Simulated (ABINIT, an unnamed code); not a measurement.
# MgS (Niningerite): G0W0 with ABINIT, start to end, part 3 of 3

Wanted: ground state, empty states, screening and self-energy for MgS (Niningerite).

ABINIT 10.8.3.22 (patched build); LDA and many-body steps on it, plane waves. Known limits of the many-body steps: not at the basis limit; coarse k mesh.

So far. Step 4 (Empty states on the mesh, 4×4×4 mesh, 123 bands): On this mesh the gap is 2.559 eV. Step 5 (Screening, 4×4×4 mesh, 113 bands, screening to 217.7 eV): Local fields lower ε∞ by 13 %. On a Γ-centred mesh this coarse the value itself is usually too large, while a short band sum pulls it down.

**6. Self-energy, 4×4×4 mesh, 113 bands, screening to 217.7 eV**

The self-energy is evaluated for the states that the input lists, and the levels follow from it, in one-shot runs by the linearised quasiparticle equation.

This step: G0W0 on LDA, plane waves, norm-conserving pseudopotentials.

The input, run.abi:

```
acell 3*1.0 Angstrom
rprim 
  0.000000000000 2.601650000000 2.601650000000
  2.601650000000 0.000000000000 2.601650000000
  2.601650000000 2.601650000000 0.000000000000
ntypat 2
znucl 12 16
natom 2
typat 1 2
xred 
  0.000000000000 0.000000000000 0.000000000000
  0.500000000000 0.500000000000 0.500000000000
pp_dirpath "pseudos"
pseudos "Mg.upf, S.upf"
ecut 38
ngkpt 4 4 4
nshiftk 1
shiftk 0 0 0
kptopt 1
chksymbreak 0
istwfk *1
occopt 1
irdwfk 1
optdriver 4
nband 113
gwcalctyp 0
ecutsigx 38
symsigma 1
nkptgw 2
kptgw 
  0.0000000000 0.0000000000 0.0000000000
  0.5000000000 0.5000000000 0.0000000000
bdgw 
  6 12
  7 10
ecuteps 8
irdscr 1
ppmodel 1
indata_prefix "in"
outdata_prefix "out"
tmpdata_prefix "tmp"
```

Started as:

```bash
$ abinit run.abi > log
```

Numbers of over 12 decimals in the logs are rounded to 6 here.

The log of the run:

```text
.Version 10.8.3.22 of ABINIT. v10.8.2 released Aug 2026.

 Symmetries : space group Fm -3 m (#225); Bravais cF (face-center cubic)
[... echo of the input left out ...]
== DATASET  1 ==================================================================
-   mpi_nproc: 1, omp_nthreads: -1 (-1 if OMP is not activated)

--- !DatasetInfo
iteration_state: {dtset: 1, }
dimensions: {natom: 2, nkpt: 8, mband: 113, nsppol: 1, nspinor: 1, nspden: 1, mpw: 2698, }
cutoff_energies: {ecut:  38.0, pawecutdg:  -1.0, }
electrons: {nelect:   1.60000000E+01, charge:   0.00000000E+00, occopt:   1.00000000E+00, tsmear:   1.00000000E-02, }

 SIGMA: Calculation of the GW corrections

 Based on a program developped by R.W. Godby, V. Olevano, G. Onida, and L. Reining.
 Incorporated in ABINIT by V. Olevano, G.-M. Rignanese, and M. Torrent.
.Using double precision arithmetic ; gwpc =  8

[... cell and pseudopotentials left out ...]
--------------------------------------------------------------------------------

 ==== K-mesh for the wavefunctions ====
 Number of points in the irreducible wedge :     8
[... list of points left out ...]
 Together with 48 symmetry operations and time-reversal symmetry
 yields    64 points in the full Brillouin Zone.

 ==== Q-mesh for screening function ====
 Number of points in the irreducible wedge :     8
[... list of points left out ...]
 Together with 48 symmetry operations and time-reversal symmetry
 yields    64 points in the full Brillouin Zone.

 vcoul_init : cutoff-mode = AUXILIARY_FUNCTION
 q-points for optical limit:   1
     1)      0.000010    0.000020    0.000030
 setmesh: FFT mesh size selected  =    40x   40x   40
          total number of points  =        64000

 Number of electrons calculated from density =   16.0000; Expected =   16.0000
 average of density, n =  0.067320
 r_s =    1.5249
 omega_plasma =   25.0282 [eV]

 === KS Band Gaps ===
  >>>> For spin  1
   Minimum direct gap =   3.4763 [eV], located at k-point      :   0.0000  0.0000  0.0000
   Fundamental gap    =   2.5588 [eV], Top of valence bands at :   0.0000  0.0000  0.0000
                                       Bottom of conduction at :   0.5000  0.5000  0.0000
 SIGMA fundamental parameters:
 PLASMON POLE MODEL  1
 number of plane-waves for SigmaX                 2685
 number of plane-waves for SigmaC and W            259
 number of plane-waves for wavefunctions          2685
 number of bands                                   113
 number of independent spin polarizations            1
 number of spinorial components                      1
 number of k-points in IBZ                           8
 number of q-points in IBZ                           8
 number of symmetry operations                      48
 number of k-points in BZ                           64
 number of q-points in BZ                           64
 number of frequencies for dSigma/dE                 9
 frequency step for dSigma/dE [eV]                0.25
 number of omega for Sigma on real axis              0
 max omega for Sigma on real axis  [eV]           0.00
 zcut for avoiding poles [eV]                     0.10

 EPSILON^-1 parameters (SCR file):
 dimension of the eps^-1 matrix on file            259
 dimension of the eps^-1 matrix used               259
 number of plane-waves for wavefunctions          2685
 number of bands                                   113
 number of q-points in IBZ                           8
 number of frequencies                               2
 number of real frequencies                          1
 number of imag frequencies                          1

 matrix elements of self-energy operator (all in [eV])

 Perturbative Calculation

--- !SelfEnergy_ee
iteration_state: {dtset: 1, }
kpoint     : [   0.000,    0.000,    0.000, ]
spin       : 1
KS_gap     :    3.476
QP_gap     :    5.149
Delta_QP_KS:    1.673
data: !SigmaeeData |
     Band     E0 <VxcDFT>   SigX SigC(E0)      Z dSigC/dE  Sig(E)    E-E0       E
        6   4.124 -13.284 -16.382   1.706   0.781  -0.280 -14.372  -1.088   3.036
        7   4.124 -13.284 -16.382   1.706   0.781  -0.280 -14.372  -1.088   3.036
        8   4.124 -13.284 -16.382   1.706   0.781  -0.280 -14.372  -1.088   3.036
        9   7.600 -11.356  -6.443  -4.189   0.807  -0.239 -10.772   0.585   8.185
       10  11.957  -9.766  -4.442  -4.429   0.810  -0.235  -9.041   0.725  12.681
       11  11.957  -9.766  -4.442  -4.429   0.810  -0.235  -9.041   0.725  12.681
       12  11.957  -9.766  -4.442  -4.429   0.810  -0.235  -9.041   0.725  12.681

--- !SelfEnergy_ee
iteration_state: {dtset: 1, }
kpoint     : [   0.500,    0.500,    0.000, ]
spin       : 1
KS_gap     :    4.261
QP_gap     :    6.118
Delta_QP_KS:    1.857
data: !SigmaeeData |
     Band     E0 <VxcDFT>   SigX SigC(E0)      Z dSigC/dE  Sig(E)    E-E0       E
        7   2.422 -12.459 -16.032   2.134   0.777  -0.286 -13.578  -1.118   1.304
        8   2.422 -12.459 -16.032   2.134   0.777  -0.286 -13.578  -1.118   1.304
        9   6.683 -10.852  -6.192  -3.755   0.816  -0.225 -10.113   0.739   7.421
       10   8.392  -8.957  -4.414  -3.859   0.821  -0.219  -8.396   0.561   8.953

== END DATASET(S) ==============================================================
================================================================================

 -outvars: echo values of variables after computation  --------
           etotal      0.0000000000E+00
            nband         113
             nkpt           8
          spgroup         225
 [... the other variables as echoed above ...]

 Calculation completed.
```

Hardware: 1 MPI rank of Arm Neoverse V2, shared host.

This step gave:

```
G0W0 gap on the points computed              : 4.385 eV
starting gap on the mesh                     : 2.559 eV
k of the valence top                         : 0, 0, 0
k of the conduction bottom                   : 0.5, 0.5, 0
Z at the valence top                         : 0.781
Z at the conduction bottom                   : 0.816
least direct G0W0 gap on the computed points : 5.149 eV
```

The gap on the mesh goes from 2.56 eV to 4.38 eV, a correction of +1.83 eV.

Limits: finite bands, cutoff and mesh; coarse k mesh. v1 is the top filled band, c1 the lowest empty one. The levels before and after the correction (eV, zero at the valence-band top of each column):

```
           conduction bottom  valence top
Kohn-Sham               2.56         0.00
     G0W0               4.38         0.00
```

```csv
,level,energy (eV)
Kohn-Sham,Γ v3-v1,0.000
Kohn-Sham,Γ c1,3.476
Kohn-Sham,Γ c2-c4,7.833
Kohn-Sham,(0.5 0.5 0) v2-v1,-1.702
Kohn-Sham,(0.5 0.5 0) c1,2.559
Kohn-Sham,(0.5 0.5 0) c2,4.268
G0W0,Γ v3-v1,0.000
G0W0,Γ c1,5.149
G0W0,Γ c2-c4,9.645
G0W0,(0.5 0.5 0) v2-v1,-1.732
G0W0,(0.5 0.5 0) c1,4.385
G0W0,(0.5 0.5 0) c2,5.917
```

**8. Outcome**

```json
{"LDA gap": "2.56 eV, indirect", "G0W0 gap on the mesh": "4.38 eV", "GW settings": "4×4×4 mesh, 113 bands, screening to 217.7 eV, Godby-Needs plasmon pole", "known limits": "not at the basis limit; coarse k mesh"}
```

In words: G0W0 moves the gap on the mesh from 2.56 eV to 4.38 eV (+1.83 eV), with Z of 0.78 and 0.82 at the edges. Local fields lower the RPA ε∞ on this mesh from 7.52 to 6.54; a Γ-centred mesh this coarse tends to raise both, most where the direct gap is narrow, while a short band sum lowers them. Only 2 of the mesh's irreducible points were corrected, so a valley elsewhere could overtake. Bands and cutoff are finite, so the gap is not at the basis limit. The miss can reach some tenths of an eV and take either sign; the mesh is an error of its own. In the G0W0 run levels were corrected at 2 k points alone, so a gap called «on the mesh» is the least over those, and an edge elsewhere would be missed. The 4×4×4 mesh is coarse for this cell, which bears on the long-range parts of exchange and screening.

[Paths, hosts, dates, memory and timing lines, banners, echoed tables and standing remarks are left out of the program output.]

[Logs are printed without paths, hosts, clocks, repeated set-up lines and the standing remarks that a program may print on its own settings, such as how far it seeks lower states.]

[Runs of the session that timed out or met a known fault of the program may be left out.]

[Hosts, paths, dates, database ids (printed as entryN), source tags and the programs' standing remarks are cut or masked in the printed files.]

[G0W0 gaps are taken among the corrected bands and points alone; a level outside them can change the order at an edge.]

[Where the unnamed code stands beside ABINIT at settings called matched, ABINIT's density can come from a denser mesh and the files from another edition; pairs whose starting gaps differed by over 0.03 eV were left out, so agreement reads better than it is.]
